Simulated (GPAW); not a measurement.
SiO2 (Quartz), treated twice.

The structure is trigonal, space group P3_121 (No. 152). The conventional cell has a = 4.916 Å, b = 4.916 Å, c = 5.409 Å, α = 90.00°, β = 90.00°, γ = 120.00°. Nearest to Si lie 4 O at 1.61 Å. Nearest to O lie 2 Si at 1.61 Å. Farther neighbours and most contacts between anions are not listed.

```xyz
9
Lattice="4.9158 0.0000 0.0000 -2.4579 4.2572 0.0000 0.0000 0.0000 5.4091" Properties=species:S:1:pos:R:3 pbc="T T T"
Si    2.6068    0.0000    1.8030
Si   -1.3034    2.2576    3.6061
Si    1.1545    1.9996    0.0000
O    -0.2994    1.7633    4.7654
O     1.0805    3.1163    1.1594
O    -0.7811    3.6348    2.9624
O     1.6768    0.6224    0.6437
O     2.1585    2.4939    4.2497
O     3.5384    1.1409    2.4467
```

The cell and positions come from the Crystallography Open Database and are kept as given unless a step says otherwise.

The first (GPAW, G0W0 on PBE, PAW, 3×3×4 mesh, 90 bands, screening to 50 eV, Godby-Needs plasmon pole) moved the gap on the mesh from 6.03 eV to 8.80 eV.

What gap does the second give (GPAW, G0W0 on PBE, PAW, 3×3×4 mesh, 90 bands, screening to 50 eV, multipole)?

8.80 eV, that is −0.003 eV from the first. These two treatments agree here; that need not hold for other pole counts or grids.

These stock PAW sets were not made for GW.

In the G0W0 run levels were corrected at 2 k points alone, so a gap called «on the mesh» is the least over those, and an edge elsewhere would be missed.

Wall times in the study that this comes from, which may hold more runs than are used here (GPAW, PBE, SiO2, 9 atoms, k-mesh 3×3×4, cutoff 600 eV), all on 4 MPI ranks of Intel Xeon Platinum 8375C at 2.90GHz (Ice Lake), shared host:

| run | bands | screening cutoff | frequencies | wall time |
| --- | --- | --- | --- | --- |
| states at fixed density | 100 | – | – | 29 s |
| G0W0 | 90 | 50 eV | plasmon pole | 57 s |
| G0W0 | 90 | 50 eV | – | 66 s |

Each time is that of one step. Some steps read the files of earlier runs, which need not all be listed here.

[Paths, hosts, dates, memory and timing lines, banners, echoed tables and standing remarks are left out of the program output.]

[Logs are printed without paths, hosts, clocks, repeated set-up lines and the standing remarks that a program may print on its own settings, such as how far it seeks lower states.]

[Runs of the session that timed out or met a known fault of the program may be left out.]

[Hosts, paths, dates, database ids (printed as entryN), source tags and the programs' standing remarks are cut or masked in the printed files.]
